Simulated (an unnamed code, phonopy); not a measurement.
Computed results, one entry a study.

EuO (Fm-3m): thermal expansion under pressure. Symmetry: Fm-3m, No. 225, cubic system. Conventional cell: a = 5.142 Å, b = 5.142 Å, c = 5.142 Å, α = 90.00°, β = 90.00°, γ = 90.00°. Eu has 6 O at 2.57 Å nearest. O has 6 Eu at 2.57 Å nearest. Farther neighbours and most contacts between anions are not listed. The calculation used DFT PBE+U, scalar-relativistic, plane waves, PAW in the unnamed code and phonopy 4.10.0, with cutoff 487.2 eV, 12×12×12 k-mesh, Gaussian occupations, smearing width 0.01 eV, collinear spin, search for lower states off, U eff Eu: 6.0 eV, highest temperature 1200 K, 4×4×4 q-mesh, PAW set soft 2, Hubbard terms Eu f U_eff 6 eV, starting moments -7.44 0 μB in one of its runs. The settings of these figures are PBE+U, 487.2 eV, k 12×12×12, q 4×4×4, 2 GPa and the volume expansion coefficient at 298 K is 44.45 1e-6/K. The C_P at 298 K is 23.50 J/mol-atom/K, the entropy at 298 K is 32.45 J/mol-atom/K and the isothermal bulk modulus at 298 K is 86.57 GPa. The Grüneisen parameter at 298 K is 1.739. The volume at 298 K is 17.24 Å³/atom. The principal linear expansion coefficients at 298 K are 14.82, 14.82, 14.82 1e-6/K. It took 8 runs, 57 min in all on 8 threads of Arm Neoverse V2, shared host (the runs of this entry). Near room temperature and at 2 GPa EuO expands by 44.5 × 10⁻⁶/K in volume by PBE+U, with C_P = 23.5 J/(mol K) per mole of atoms and B_T = 86.6 GPa. Between 298.15 and 1200 K the bulk modulus falls by 42 % and the Grüneisen parameter grows; in this range the quasi-harmonic approximation, which lacks anharmonicity at fixed volume, tends to overshoot. The run is spin-polarised, with a total moment of -7.00 μB a cell (absolute 7.19). The program's warnings: thermal expansion settings.

[Hosts, paths, dates, database ids (printed as entryN), source tags and the programs' standing remarks are cut or masked in the printed files.]

[A step with changed settings may run another functional than the one named; its input shows which.]
